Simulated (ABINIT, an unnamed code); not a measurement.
# SiC (Moissanite 3C): elastic constants by linear response, part 3 of 3

How stiff is SiC (Moissanite 3C), and how do its ions respond?

ABINIT 10.8.3; DFT LDA, scalar-relativistic, plane waves, PseudoDojo norm-conserving pseudopotentials.

So far. Step 6 (Linear response at Γ): The acoustic modes at Γ come out as far as 0.5 cm⁻¹ from zero, where they should vanish, a small numerical error; the Born charges miss their sum rule by 0.0015 e, which is good. Step 7 (Zone-centre analysis): The rule moves no optical mode by more than 0.1 cm⁻¹.

### 8. Finite strains in the unnamed code

Finite strains of the cell give the same constants by another road.

This step: DFT LDA, scalar-relativistic, plane waves, PseudoDojo norm-conserving pseudopotentials (unnamed code).

Input file input.yaml:

```yaml
crystal:
  lattice:
    - [-2.1628607162, 0.0, 2.1628607162]
    - [0.0, 2.1628607162, 2.1628607162]
    - [-2.1628607162, 2.1628607162, 0.0]
  atoms:
    - { symbol: Si, position: [0.0, 0.0, 0.0] }
    - { symbol: C, position: [0.25, 0.25, 0.25] }
kpoints:
  mp_grid: { grid: [12, 12, 12] }
hamiltonian:
  xc: lda
  pseudopotentials: { kind: nc, accuracy: standard }
scf:
  occupations: { method: fixed }
output:
  forces: true
  stress: true
  eigenvalues: true
basis:
  ecutwfc: 1251.724
elastic:
  mode: relaxed_ion
```

The run is started by

```bash
$ dft run input.yaml --threads 4 --pin off --max-ram 8192MiB --backend cpu --events-out ev --progress --plain --runs-dir out
```

What it wrote:

```text
Engine: dft, aarch64-unknown-linux-gnu
Pseudopotentials: kind: nc
Pseudopotential: Si, nc, valence charge 4, recommended cutoff 435.38218 eV (normal), Si.nc.paw (PseudoDojo's, or run here from an input of PseudoDojo's; its table is named by hamiltonian.pseudopotentials.accuracy)
Pseudopotential: C, nc, valence charge 4, recommended cutoff 1115.666836 eV (normal), C.nc.paw (PseudoDojo's, or run here from an input of PseudoDojo's; its table is named by hamiltonian.pseudopotentials.accuracy)
Functional definition: SPW92
  exchange = slater_x
  correlation = pw_c
Crystal: 2 atoms, lattice volume = 20.236 Å³
Basis set: ecut = 1251.724 eV, 2085 PW (Γ)
Bands: 8, of which v1, the nominal top of the filled ones, is band 4 counted from 1 (3 counted from 0)
Symmetry: 24 space group operations
Space group: F-43m (ITA 216), of the structure as read, at distance tolerance 2.7e-5 Å
k-points: 72 of 1728 (time reversal used)
Non-local potential: Si, projectors of the file, l = 0: 2, l = 1: 2, l = 2: 2
Non-local potential: C, projectors of the file, l = 0: 2, l = 1: 2
Initial density: superposition of atomic densities (chi_scale 0.1, normalization cell, long waves kept (reshape's long-wave potential 0.00 eV rms))
Initial wavefunctions: pseudopotential atomic-orbital guess
Functional: x = slater, c = lda
SCF iter   1: F=—  HF=-282.461217 eV  |F-HF|=—  |Δ(HF+E_count)|=         —  Δρ=1.48e-1  dr2=5.29e0  ethr=3.10e-3  ⟨swp⟩=4.6  Hψ=4119  notcnv=0  defer=129
preconditioner: auto → none  [insulator: Δε(μ)=3.441 eV  Ē_g=14.919 eV  n_scr=0 (ndim 8)  ℏωp=23.3 eV  f_vac=0.000  ε∞_Penn≈3.4]
SCF iter   2: F=—  HF=-280.838801 eV  |F-HF|=—  |Δ(HF+E_count)|=    1.62e0  Δρ=5.08e-2  dr2=3.34e-1  ethr=3.10e-3  ⟨swp⟩=3.1  Hψ=1899  notcnv=0  defer=129
SCF iter   3: F=—  HF=-280.744519 eV  |F-HF|=—  |Δ(HF+E_count)|=   9.43e-2  Δρ=1.93e-2  dr2=3.81e-2  ethr=3.10e-3  ⟨swp⟩=2.5  Hψ=1100  notcnv=0  defer=131
SCF iter   4: F=—  HF=-280.735503 eV  |F-HF|=—  |Δ(HF+E_count)|=   9.02e-3  Δρ=1.07e-3  dr2=1.11e-4  ethr=4.76e-4  ⟨swp⟩=2.0  Hψ=683  notcnv=0  defer=135
SCF iter   5: F=—  HF=-280.735547 eV  |F-HF|=—  |Δ(HF+E_count)|=   4.38e-5  Δρ=1.69e-4  dr2=2.26e-6  ethr=1.39e-6  ⟨swp⟩=2.0  Hψ=923  notcnv=0  defer=136
SCF iter   6: F=—  HF=-280.735547 eV  |F-HF|=—  |Δ(HF+E_count)|=   1.90e-7  Δρ=2.22e-5  dr2=5.10e-8  ethr=2.83e-8  ⟨swp⟩=2.0  Hψ=794  notcnv=0  defer=2
SCF iter   7: F=—  HF=-280.735547 eV  |F-HF|=—  |Δ(HF+E_count)|=   3.08e-7  Δρ=2.22e-6  dr2=3.62e-10  ethr=6.38e-10  ⟨swp⟩=1.9  Hψ=790  notcnv=0
SCF iter   8: F=—  HF=-280.735547 eV  |F-HF|=—  |Δ(HF+E_count)|=  1.02e-10  Δρ=1.51e-7  dr2=2.72e-12  ethr=4.52e-12  ⟨swp⟩=2.2  Hψ=861  notcnv=0
SCF iter   9: F=-280.735547 eV  HF=-280.735547 eV  |F-HF|=1.71e-13  |Δ(HF+E_count)|=  5.68e-13  Δρ=2.71e-8  dr2=5.30e-14  ethr=1.00e-12  ⟨swp⟩=6.3  Hψ=3234  notcnv=0
SCF 1 converged in 9 iterations: F = -280.735547 eV  dr2 = 5.30e-14
Crystal: 2 atoms, lattice volume = 20.155 Å³
Basis set: ecut = 1251.724 eV, 2069 PW (Γ)
Symmetry: 8 space group operations
k-points: 163 of 1728 (time reversal used)
Initial density: handed on by an earlier stage of this run
Initial wavefunctions: those handed on with the density
iter 1 solved again at ethr=3.71e-6 eV; its pass at ethr=3.10e-3 eV (dr2=2.97e-4 eV) is discarded
SCF iter   1: F=—  HF=-280.735239 eV  |F-HF|=—  |Δ(HF+E_count)|=         —  Δρ=1.15e-3  dr2=3.06e-4  ethr=3.71e-6  ⟨swp⟩=3.0  Hψ=9912  notcnv=0  defer=321
preconditioner: auto → none  [insulator: Δε(μ)=1.280 eV  Ē_g=14.177 eV  n_scr=0 (ndim 8)  ℏωp=23.4 eV  f_vac=0.000  ε∞_Penn≈3.7]
SCF iter   2: F=—  HF=-280.735145 eV  |F-HF|=—  |Δ(HF+E_count)|=   9.37e-5  Δρ=3.28e-4  dr2=1.74e-5  ethr=3.71e-6  ⟨swp⟩=2.3  Hψ=2087  notcnv=0  defer=285
SCF iter   3: F=—  HF=-280.735140 eV  |F-HF|=—  |Δ(HF+E_count)|=   4.60e-6  Δρ=1.18e-4  dr2=1.98e-6  ethr=2.17e-7  ⟨swp⟩=2.3  Hψ=1926  notcnv=0  defer=3
SCF iter   4: F=—  HF=-280.735140 eV  |F-HF|=—  |Δ(HF+E_count)|=   7.23e-7  Δρ=1.67e-5  dr2=2.71e-8  ethr=2.48e-8  ⟨swp⟩=1.9  Hψ=1744  notcnv=0  defer=1
SCF iter   5: F=—  HF=-280.735140 eV  |F-HF|=—  |Δ(HF+E_count)|=   9.48e-9  Δρ=1.22e-6  dr2=1.83e-10  ethr=3.39e-10  ⟨swp⟩=1.6  Hψ=1516  notcnv=0
SCF iter   6: F=—  HF=-280.735140 eV  |F-HF|=—  |Δ(HF+E_count)|=  1.60e-11  Δρ=1.76e-7  dr2=3.65e-12  ethr=2.28e-12  ⟨swp⟩=2.4  Hψ=1921  notcnv=0
SCF iter   7: F=-280.735140 eV  HF=-280.735140 eV  |F-HF|=1.71e-13  |Δ(HF+E_count)|=  5.12e-13  Δρ=1.15e-8  dr2=9.91e-15  ethr=1.00e-12  ⟨swp⟩=5.1  Hψ=4574  notcnv=0
SCF 2 converged in 7 iterations: F = -280.735140 eV  dr2 = 9.91e-15
Crystal: 2 atoms, lattice volume = 20.317 Å³
iter 1 solved again at ethr=1.53e-10 eV; its pass at ethr=3.10e-3 eV (dr2=1.23e-8 eV) is discarded
SCF iter   1: F=—  HF=-280.735139 eV  |F-HF|=—  |Δ(HF+E_count)|=         —  Δρ=8.55e-6  dr2=1.35e-8  ethr=1.53e-10  ⟨swp⟩=2.7  Hψ=9805  notcnv=0  defer=177
preconditioner: auto → none  [insulator: Δε(μ)=1.293 eV  Ē_g=14.098 eV  n_scr=0 (ndim 8)  ℏωp=23.3 eV  f_vac=0.000  ε∞_Penn≈3.7]
SCF iter   2: F=—  HF=-280.735139 eV  |F-HF|=—  |Δ(HF+E_count)|=   3.30e-9  Δρ=3.15e-6  dr2=1.28e-9  ethr=1.53e-10  ⟨swp⟩=2.6  Hψ=1926  notcnv=0  defer=177
SCF iter   3: F=—  HF=-280.735139 eV  |F-HF|=—  |Δ(HF+E_count)|=  1.48e-10  Δρ=1.41e-6  dr2=2.11e-10  ethr=1.60e-11  ⟨swp⟩=2.0  Hψ=1880  notcnv=0  defer=177
SCF iter   4: F=—  HF=-280.735139 eV  |F-HF|=—  |Δ(HF+E_count)|=  8.64e-12  Δρ=1.50e-7  dr2=1.56e-12  ethr=2.64e-12  ⟨swp⟩=1.4  Hψ=1496  notcnv=0  defer=177
SCF iter   5: F=-280.735139 eV  HF=-280.735139 eV  |F-HF|=0.00e0  |Δ(HF+E_count)|=  7.39e-13  Δρ=1.37e-8  dr2=2.66e-14  ethr=1.00e-12  ⟨swp⟩=5.0  Hψ=4405  notcnv=0
SCF 3 converged in 5 iterations: F = -280.735139 eV  dr2 = 2.66e-14
Crystal: 2 atoms, lattice volume = 20.276 Å³
SCF iter   1: F=—  HF=-280.735445 eV  |F-HF|=—  |Δ(HF+E_count)|=         —  Δρ=8.38e-8  dr2=7.38e-14  ethr=1.00e-12  ⟨swp⟩=6.9  Hψ=9840  notcnv=0  defer=226
preconditioner: auto → none  [insulator: Δε(μ)=1.302 eV  Ē_g=14.118 eV  n_scr=0 (ndim 8)  ℏωp=23.3 eV  f_vac=0.000  ε∞_Penn≈3.7]
SCF iter   2: F=-280.735445 eV  HF=-280.735445 eV  |F-HF|=1.71e-13  |Δ(HF+E_count)|=  2.84e-13  Δρ=4.19e-8  dr2=1.64e-14  ethr=1.00e-12  ⟨swp⟩=4.9  Hψ=4274  notcnv=0
SCF 4 converged in 2 iterations: F = -280.735445 eV  dr2 = 1.64e-14
Crystal: 2 atoms, lattice volume = 20.195 Å³
SCF iter   1: F=—  HF=-280.735445 eV  |F-HF|=—  |Δ(HF+E_count)|=         —  Δρ=7.00e-8  dr2=6.23e-14  ethr=1.00e-12  ⟨swp⟩=8.0  Hψ=10092  notcnv=0  defer=209
preconditioner: auto → none  [insulator: Δε(μ)=1.288 eV  Ē_g=14.156 eV  n_scr=0 (ndim 8)  ℏωp=23.4 eV  f_vac=0.000  ε∞_Penn≈3.7]
[...]
SCF iter   7: F=-280.735290 eV  HF=-280.735290 eV  |F-HF|=1.14e-13  |Δ(HF+E_count)|=  5.68e-14  Δρ=9.62e-9  dr2=1.25e-14  ethr=1.00e-12  ⟨swp⟩=5.0  Hψ=7460  notcnv=0
SCF 8 converged in 7 iterations: F = -280.735290 eV  dr2 = 1.25e-14
relax step   3: F+E_penalty+E_count = -280.73528986 eV  Δ(F+E_penalty+E_count) = -1.245e-5 eV  max|allowed force component| = 1.615e-7 eV/Å  Δτ_max = 0.0006 Å  (7 SCF iters, accepted)
[...]
relax step   1: F+E_penalty+E_count = -280.73547510 eV  Δ(F+E_penalty+E_count) = +0.000e0 eV  max|allowed force component| = 1.732e-2 eV/Å  Δτ_max = 0.0000 Å  (8 SCF iters, accepted)
[...]
relax step   2: F+E_penalty+E_count = -280.73548271 eV  Δ(F+E_penalty+E_count) = -7.611e-6 eV  max|allowed force component| = 5.885e-7 eV/Å  Δτ_max = 0.0004 Å  (6 SCF iters, accepted)
[...]
relax step   1: F+E_penalty+E_count = -280.73547510 eV  Δ(F+E_penalty+E_count) = +0.000e0 eV  max|allowed force component| = 1.732e-2 eV/Å  Δτ_max = 0.0000 Å  (8 SCF iters, accepted)
[...]
relax step   2: F+E_penalty+E_count = -280.73548271 eV  Δ(F+E_penalty+E_count) = -7.611e-6 eV  max|allowed force component| = 1.464e-10 eV/Å  Δτ_max = 0.0004 Å  (6 SCF iters, accepted)
[...]
relax step   1: F+E_penalty+E_count = -280.73525941 eV  Δ(F+E_penalty+E_count) = +0.000e0 eV  max|allowed force component| = 3.464e-2 eV/Å  Δτ_max = 0.0000 Å  (8 SCF iters, accepted)
iter 1 solved again at ethr=1.27e-7 eV; its pass at ethr=3.10e-3 eV (dr2=1.02e-5 eV) is discarded
SCF iter   1: F=—  HF=-280.735294 eV  |F-HF|=—  |Δ(HF+E_count)|=         —  Δρ=2.43e-4  dr2=1.03e-5  ethr=1.27e-7  ⟨swp⟩=2.4  Hψ=16413  notcnv=0  defer=432
SCF iter   2: F=—  HF=-280.735289 eV  |F-HF|=—  |Δ(HF+E_count)|=   4.48e-6  Δρ=7.19e-5  dr2=6.42e-7  ethr=1.27e-7  ⟨swp⟩=2.1  Hψ=3146  notcnv=0
SCF iter   3: F=—  HF=-280.735290 eV  |F-HF|=—  |Δ(HF+E_count)|=   4.60e-7  Δρ=1.54e-5  dr2=1.65e-8  ethr=8.02e-9  ⟨swp⟩=2.2  Hψ=3188  notcnv=0
SCF iter   4: F=—  HF=-280.735290 eV  |F-HF|=—  |Δ(HF+E_count)|=  6.76e-10  Δρ=7.70e-7  dr2=6.42e-11  ethr=2.06e-10  ⟨swp⟩=1.0  Hψ=2241  notcnv=0
SCF iter   5: F=—  HF=-280.735290 eV  |F-HF|=—  |Δ(HF+E_count)|=  3.50e-11  Δρ=3.09e-7  dr2=1.58e-11  ethr=8.02e-13 (applied; sched 1.00e-12)  ⟨swp⟩=2.0  Hψ=3360  notcnv=0
SCF iter   6: F=—  HF=-280.735290 eV  |F-HF|=—  |Δ(HF+E_count)|=  4.49e-12  Δρ=9.65e-8  dr2=3.93e-13  ethr=1.98e-13 (applied; sched 1.00e-12)  ⟨swp⟩=2.4  Hψ=3270  notcnv=0
SCF iter   7: F=-280.735290 eV  HF=-280.735290 eV  |F-HF|=0.00e0  |Δ(HF+E_count)|=  1.14e-13  Δρ=7.27e-9  dr2=4.04e-15  ethr=1.00e-12  ⟨swp⟩=4.3  Hψ=6826  notcnv=0
SCF 17 converged in 7 iterations: F = -280.735290 eV  dr2 = 4.04e-15
relax step   2: F+E_penalty+E_count = -280.73528986 eV  Δ(F+E_penalty+E_count) = -3.045e-5 eV  max|allowed force component| = 1.116e-6 eV/Å  Δτ_max = 0.0009 Å  (7 SCF iters, accepted)
iter 1 solved again at ethr=1.00e-12 eV; its pass at ethr=3.10e-3 eV (dr2=7.91e-15 eV) is discarded
SCF iter   1: F=—  HF=-280.735290 eV  |F-HF|=—  |Δ(HF+E_count)|=         —  Δρ=7.25e-9  dr2=4.06e-15  ethr=1.00e-12  ⟨swp⟩=2.3  Hψ=16638  notcnv=0
SCF iter   2: F=-280.735290 eV  HF=-280.735290 eV  |F-HF|=5.68e-14  |Δ(HF+E_count)|=  5.68e-14  Δρ=3.44e-9  dr2=6.77e-16  ethr=1.00e-12  ⟨swp⟩=4.3  Hψ=6822  notcnv=0
SCF 18 converged in 2 iterations: F = -280.735290 eV  dr2 = 6.77e-16
SCF converged after 9 iterations
Free energy (F): -280.735547 eV
Harris-Foulkes:  -280.735547 eV  (|F-HF|=1.71e-13)
Internal energy: -280.735547 eV  (E = F + TS)
E sigma→0 (E₀):  -280.735547 eV
Fermi energy:    9.533608 eV
--- Per-component energies (eV) ---
  E_band       = 28.856601
  E_kinetic    = 162.526576
  E_local      = -92.290732  (includes V_loc(G=0)·N_el)
  E_nonlocal   = 7.989020
  E_hartree    = 31.222113
  E_xc         = -103.273685
  E_vxc        = -111.812488  (∫ρ·V_xc dr)
  E_ewald      = -286.908839
  E_smearing   = -0.000000  (= −TS)
  E_closure    = -0.000000  (closes the sum)
  Σ components = -280.735547   (vs F -280.735547, Δ=0.00e0)
--- Forces (eV/Å), atoms counted from 1 ---
  atom   1  Si    -0.00000000    -0.00000000     0.00000000
  atom   2  C      0.00000000     0.00000000    -0.00000000
  max |Σ_I F_I| component: 2.78e-17 eV/Å
--- Stress (GPa, compression-positive) ---
       -0.001483      -0.000000       0.000000
       -0.000000      -0.001483       0.000000
        0.000000       0.000000      -0.001483
  P = ⅓ Tr σ = -0.0015 GPa (-0.015 kbar)
--- Band table (eV; the first three rows and the last of 72) ---
  k-point 0: bands = ["-5.9663", "9.5336", "9.5336", "9.5336", "16.0848", "16.8911", "16.8911", "16.8911"]
  k-point 1: bands = ["-5.8277", "8.8125", "9.4374", "9.4374", "16.2625", "17.0684", "17.0684", "17.0843"]
  k-point 2: bands = ["-5.4157", "7.1635", "9.1996", "9.1996", "16.0424", "17.4108", "17.4108", "18.0256"]
  k-point 71: bands = ["-0.5038", "2.4586", "4.4108", "4.7347", "14.7181", "19.0908", "19.1122", "19.2794"]
--- Elastic constants: 2 strain directions × 4 members + reference (group order 24) ---
  dense FFT box of the reference and of every strained cell: 36×36×36
  strains applied: 11, 23; error gains: componentwise 1.00 (the most a stress slope's error grows in a printed constant), spectral 1.73 (1 for all six strains in a standard setting)
  C = ∂σ_k/∂η_j (tension-positive GPa; Voigt order 11 22 33 23 13 12):
       403.368    140.667    140.667      0.000      0.000      0.000
       140.667    403.368    140.667      0.000      0.000      0.000
       140.667    140.667    403.368      0.000      0.000      0.000
        -0.000      0.000      0.000    254.490     -0.000      0.000
         0.000      0.000      0.000      0.000    254.490      0.000
        -0.000      0.000     -0.000      0.000      0.000    254.490
  reference stress σ⁰ (GPa):      0.001      0.001      0.001     -0.000     -0.000      0.000
  C* (energy form; C + prestress term) asymmetry max|C*_kj − C*_jk| = 2.842e-14 GPa — a small one proves nothing (zero by symmetry where the batch's group is 432, −43m or m−3m); a large one is finite-difference/SCF noise where every solve meets its electron count
  moduli (Voigt/Reuss/Hill, GPa): K = 228.23/228.23/228.23   G = 205.23/185.08/195.16   E = 455.61   ν = 0.167
  mechanically stable: yes (min eigenvalue of sym C = 254.49 GPa)
  strain η (Voigt 11):  stress-route row diagonal C_11 = 403.37 GPa, energy-path curvature d²(F+E_count+ΔE)/dδ²/Ω₀ = 403.37 GPa
    cells at ±δ against ±2δ: C31 140.67 and 140.68 GPa, apart by 0.00 % of the column's largest entry
         δ    σ_11 (GPa)             F (eV)   n_scf  n_hpsi   n_pw
    -4.000e-3      -1.6154        -280.7351396       7   24988   2069   relax 0 steps, max|allowed force component| 4.35e-16 eV/Å
    -2.000e-3      -0.8061        -280.7354454       2   15717   2085   relax 0 steps, max|allowed force component| 7.63e-17 eV/Å
     2.000e-3       0.8073        -280.7354448       2   15426   2085   relax 0 steps, max|allowed force component| 4.37e-16 eV/Å
     4.000e-3       1.6114        -280.7351393       5   20824   2085   relax 0 steps, max|allowed force component| 1.04e-17 eV/Å
  strain η (Voigt 23):  stress-route row diagonal C_44 = 254.49 GPa, energy-path curvature d²(F+E_count+ΔE)/dδ²/Ω₀ = 254.49 GPa
    cells at ±δ against ±2δ: C44 254.49 and 254.49 GPa, apart by 0.00 % of the column's largest entry
         δ    σ_23 (GPa)             F (eV)   n_scf  n_hpsi   n_pw
    -4.000e-3      -1.0180        -280.7352899       2   25704   2085   relax 3 steps, max|allowed force component| 1.61e-7 eV/Å
    -2.000e-3      -0.5090        -280.7354827       2   25970   2085   relax 2 steps, max|allowed force component| 5.89e-7 eV/Å
     2.000e-3       0.5090        -280.7354827       2   25978   2085   relax 2 steps, max|allowed force component| 1.46e-10 eV/Å
     4.000e-3       1.0180        -280.7352899       2   25707   2085   relax 2 steps, max|allowed force component| 1.12e-6 eV/Å
```

Elapsed: 60 s, on 4 threads of Arm Neoverse V1, shared host; peak memory 0.58 GiB; 3.8 min of CPU time.

Numbers from this step:

| Property | Result |
| --- | --- |
| pressure | -0.001483 GPa |

The Voigt bulk modulus by finite strains is 228.2 GPa.

### 9. The two compared

The two runs side by side. Further quantities:

| quantity | ABINIT | unnamed code |
| --- | --- | --- |
| C11 (GPa) | 403.4 | 403.4 |
| C12 (GPa) | 140.7 | 140.7 |
| C13 (GPa) | 140.7 | 140.7 |
| C22 (GPa) | 403.4 | 403.4 |
| C23 (GPa) | 140.7 | 140.7 |
| C33 (GPa) | 403.4 | 403.4 |
| C44 (GPa) | 254.5 | 254.5 |
| C55 (GPa) | 254.5 | 254.5 |
| C66 (GPa) | 254.5 | 254.5 |

### 10. Summary of results

| Item | Value |
| --- | --- |
| space group after relaxation | F-43m |
| volume per atom | 10.1 Å³ |
| highest optical zone-centre mode (no LO-TO term) | 798.0 cm⁻¹ |
| highest mode moved by the LO-TO term | 973.8 cm⁻¹ |
| mean high-frequency dielectric constant | 6.88 |
| largest Born charge in size (third of the trace) | 2.72 e |
| mean static dielectric constant | 10.2 |
| C11, C33, C44, C12 (relaxed ions) | 403.4, 403.4, 254.5, 140.7 GPa |
| imaginary optical modes at the zone centre (no q mesh in this session) | none |

SiC (Moissanite 3C) has a bulk modulus of 228.2 GPa (Voigt mean, relaxed ions). Its largest piezoelectric constant is 0.042 C/m² in size. At the LDA level the optical modes of SiC (Moissanite 3C) at the zone centre (no LO-TO term) lie at 798 cm⁻¹. Along the directions run, the highest mode that the macroscopic field moves lies at 974 cm⁻¹. Lattice motion raises the mean dielectric constant from 6.879 to 10.24. Letting the ions relax under strain lowers the stiffness by up to 30 GPa. Strain response and finite strains agree within 0.0 % of the largest constant. The Lyddane-Sachs-Teller relation holds: (ωLO/ωTO)² is 1.49 and ε₀/ε∞ is 1.49. These are harmonic frequencies at zero temperature: anharmonic shifts and linewidths and thermal expansion are left out.

Calculation against experiment:

| quantity | measured | LDA PseudoDojo norm-conserving, ABINIT |
| --- | --- | --- |
| lattice constant a (Å) | 4.357 | 4.326 (-0.7 %) |
| ε∞ (mean of the tensor) | 6.49 | 6.88 (+6.0 %) |
| infrared mode, TO at Gamma (cm⁻¹) | 797.5 | 798 (+0.1 %) |

Measured values from arxiv:1210.3244 (2012), arxiv:astro-ph/9903031 (1999) and arxiv:0803.1210 (2008).

How well it matches: The lattice constant a is off by -0.7 %: fair agreement. The ε∞ is off by +6.0 %: good agreement. The infrared mode is off by +0.1 %: good agreement. The grades are ours: good and fair within 0.7 and 1.5 % for the lattice constant a, 7 and 18 % for the ε∞ and 3 and 7 % for the infrared mode. Zero-point motion and thermal expansion (measured at up to 292 K) are not in the computed lattice constants and infrared mode.

[Host names and launcher messages were left out of these logs when they were recorded.]

[Logs are printed without paths, hosts, clocks, repeated set-up lines and the standing remarks that a program may print on its own settings, such as how far it seeks lower states.]

[Hosts, paths, dates, database ids (printed as entryN), source tags and the programs' standing remarks are cut or masked in the printed files.]
